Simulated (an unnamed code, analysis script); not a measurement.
# Energy of hcp cobalt at a fixed spin moment from the difference of its two Fermi levels

## What is wanted

Models of a magnet whose moments change in length, through heat or a fast excitation, need the energy as a function of the moment. A fixed-spin-moment calculation supplies it point by point, and each point also yields two Fermi levels, one for each spin. If half their difference is the slope of the energy curve, the curve can be rebuilt without subtracting large total energies. The case here is hexagonal close-packed cobalt, from zero moment to the fourth moment of a series.

## Why the Fermi levels are enough

Let U be the total energy, f_iσ the occupation of state i with spin σ, and ε_iσ its eigenvalue. Janak's theorem states that, with the orbitals relaxed,

∂U/∂f_iσ = ε_iσ

With smeared occupations the self-consistent calculation makes a free energy stationary,

E = U − wS

where w is the smearing width and S the entropy term belonging to the smearing. The electron numbers N↑ and N↓ are both held fixed, so each spin has its own Lagrange multiplier, its Fermi level:

ε_iσ − w ∂S/∂f_iσ = E_Fσ

The bracket in the following sum is therefore the same for all states of one spin:

dE = Σ_iσ (ε_iσ − w ∂S/∂f_iσ) df_iσ = E_F↑ dN↑ + E_F↓ dN↓

Adding an electron of spin σ thus costs E_Fσ. This holds for the free energy E, not for the energy extrapolated to zero width.

With M counted in Bohr magnetons and the total number N fixed,

N↑ = (N + M)/2,  N↓ = (N − M)/2

so dN↑ = dM/2 and dN↓ = −dM/2. Hence

h(M) ≡ dE/dM = (E_F↑ − E_F↓)/2

A magnetic field B acting on the spins adds −μ_B B M to the energy. The sum is stationary where

μ_B B = h(M)

Exchanging the spin labels turns M into −M and leaves E unchanged, so h(0) = 0. On one continuous branch of solutions,

E(M₄) − E(0) = ∫₀^M₄ h(M) dM

## From the integral to a sum

The trapezoid rule replaces h by a chord on each interval of length δM. At a distance x from the left end, h differs from the chord by −h″x(δM − x)/2 to leading order. Integrated over the interval, this gives −h″δM³/12. The number of intervals in a fixed range grows as 1/δM, so the total error is of order δM². For four intervals,

E_T = δM [h₀/2 + h₁ + h₂ + h₃ + h₄/2]

Using every second point gives

E_T,2 = 2δM [h₀/2 + h₂ + h₄/2]

with four times the leading error. That error is removed by adding

δ_T = (E_T − E_T,2)/3

Inserting the two sums gives Simpson's rule:

E_S = E_T + δ_T = (δM/3) [h₀ + 4h₁ + 2h₂ + 4h₃ + h₄]

Expanded about the middle of an interval, odd powers cancel from both the integral and the chord. The next error is therefore of order δM⁴.

## Working

| quantity | symbol | value | unit | origin |
| --- | --- | --- | --- | --- |
| step of the moment | δM | 0.4652 | μB | set in the calculation |

Constants: μ_B = 5.7884×10⁻⁵ eV/T.

The Fermi levels come from self-consistent PBE calculations with the unnamed program, in the measured cell. At points 1 to 4 the total moment was held fixed by two separate Fermi levels. Point 0 is the exception: it is a calculation without spin polarisation, with a single Fermi level, so its zero difference is built in and tests nothing. Its free energy is also the zero of the reference value.

Difference of the Fermi levels, up less down, against the fixed moment per cell (computed: unnamed code, PBE, k mesh 18×18×10, total moment held fixed by two Fermi levels, smearing 0.05 eV):

| point | M (μB) | E_F↑ − E_F↓ (meV) |
| --- | --- | --- |
| 0 | 0 | 0 |
| 1 | 0.4650 | −124.1 |
| 2 | 0.9310 | −242.0 |
| 3 | 1.396 | −345.0 |
| 4 | 1.861 | −408.6 |

The tabulated moments agree with multiples of δM to within 0.001 μB; the sums use the equal step.

The difference is not the exchange splitting. Filling more up states raises E_F↑ relative to E_F↓, while exchange lowers the up bands. Exchange wins here: the slope is negative from the first step, so the unpolarised state is unstable and the moment grows by itself.

**Field at the last moment.**

B₄ = (E_F↑ − E_F↓)/(2μ_B)

B₄ = (−408.6 meV)/2 × 10⁻³ eV/meV ÷ (5.7884×10⁻⁵ eV/T) = −3529 T

The minus sign means a field against the moment. It balances the moment but would not hold it stably: h is still falling with M, so the energy including the field has a maximum there. The constraint in the calculation does the holding.

**Trapezoid rule.** Write d for the tabulated difference, so that h = d/2 and d₀ = 0.

d₁ + d₂ + d₃ = −124.1 − 242.0 − 345.0 = −711.1 meV

E_T = (0.4652/2) × (−711.1 − 408.6/2) meV = −212.9 meV

**Every second point.**

E_T,2 = 0.4652 × (−242.0 − 408.6/2) meV = 0.4652 × (−446.3) meV = −207.6 meV

**Correction for the step.**

δ_T = [−212.9 − (−207.6)]/3 meV = −1.77 meV

**Simpson's rule.**

4d₁ + 2d₂ + 4d₃ = −980.4 − 4 × 345.0 = −2360 meV

E_S = (0.4652/3) × (−2360 − 408.6)/2 meV = −214.7 meV

The trapezoid value plus δ_T gives the same result.

| quantity | model | reference value | unit | model less reference |
| --- | --- | --- | --- | --- |
| free energy at the last moment less that at zero, trapezoid | −212.9 | −214.4 (a) | meV | +1.5 (+0.7 %) |
| free energy at the last moment less that at zero, Simpson | −214.7 | −214.4 (a) | meV | −0.30 (−0.1 %) |

(a) Full calculation: unnamed code, PBE, k mesh 18×18×10, difference of self-consistent free energies, smearing 0.05 eV.

## Answer and doubt

The energy at the fourth moment, recovered from the Fermi levels alone, is −214.7 meV per cell relative to the state without spin polarisation. The reference is the direct difference of computed free energies at the same level of theory. The comparison therefore checks the identity and the integration up to this moment, not PBE's account of real cobalt. Nor does it vouch for the same step at larger moments. The calculated series runs on past the moment where the two Fermi levels meet. Near that moment h turns upward so sharply that both rules, with this step, miss the directly computed energy by far more than the differences discussed here.

The trapezoid value lies 1.5 meV too high. The table shows why: h falls by less at each step, so its curve bends upward and the chords lie above it. The correction of −1.77 meV has the sign and size needed.

Simpson's value lies 0.30 meV below the reference. The full calculation's energies along the series show that this excess arises in the second half of the range. There the bend of h changes fastest, so the finite step is the likely source.

A jump to another branch, such as a different pattern of site moments, would add an energy step that the integral misses. A net step larger than a few tenths of a meV would have to be nearly cancelled by an error of the integration. The agreement makes that unlikely but does not exclude it.

## What would do better

A halved step would test whether the last tenths come from the integration: it cuts the leading Simpson error by a factor of sixteen. For the whole energy gained by magnetisation, the sum must run on to the moment where the two Fermi levels meet. There the slope vanishes and the moment needs no constraint. The calculated series reaches beyond this moment, but its points lie too far apart around it, so what is needed is extra points there rather than a longer series.

## A neighbouring quantity

The same law gives the high-field spin susceptibility. At the moment where the Fermi levels meet, the rate at which half their difference rises with the moment tells how strongly the moment resists a further field. This rate must be taken from closely spaced moments; the step used here is too wide for it. Comparison with a measured high-field susceptibility, after removal of its orbital part, would test the curvature of the PBE energy at its minimum.

Measured cost of this study's runs, whether or not they are used above (unnamed code, Co, 2 atoms, k-mesh 18×18×10, cutoff 420 eV), on shared hosts:

| run | level | hardware | runs | wall time |
| --- | --- | --- | --- | --- |
| SCF, from a saved state | PBE, spin-polarised | 2 threads of Arm Neoverse V1 | 1 | 6.5 s |
| SCF | PBE | 1 thread of Arm Neoverse V1 | 2 | 5.1 to 6.3 s each |
| SCF | PBE, spin-polarised | 1 thread of Arm Neoverse V1 | 13 | 12 to 23 s each |

Each time is that of one step. Some steps read the files of earlier runs, which need not all be listed here.

[Starting structures of one or more of these runs were taken from the Crystallography Open Database.]
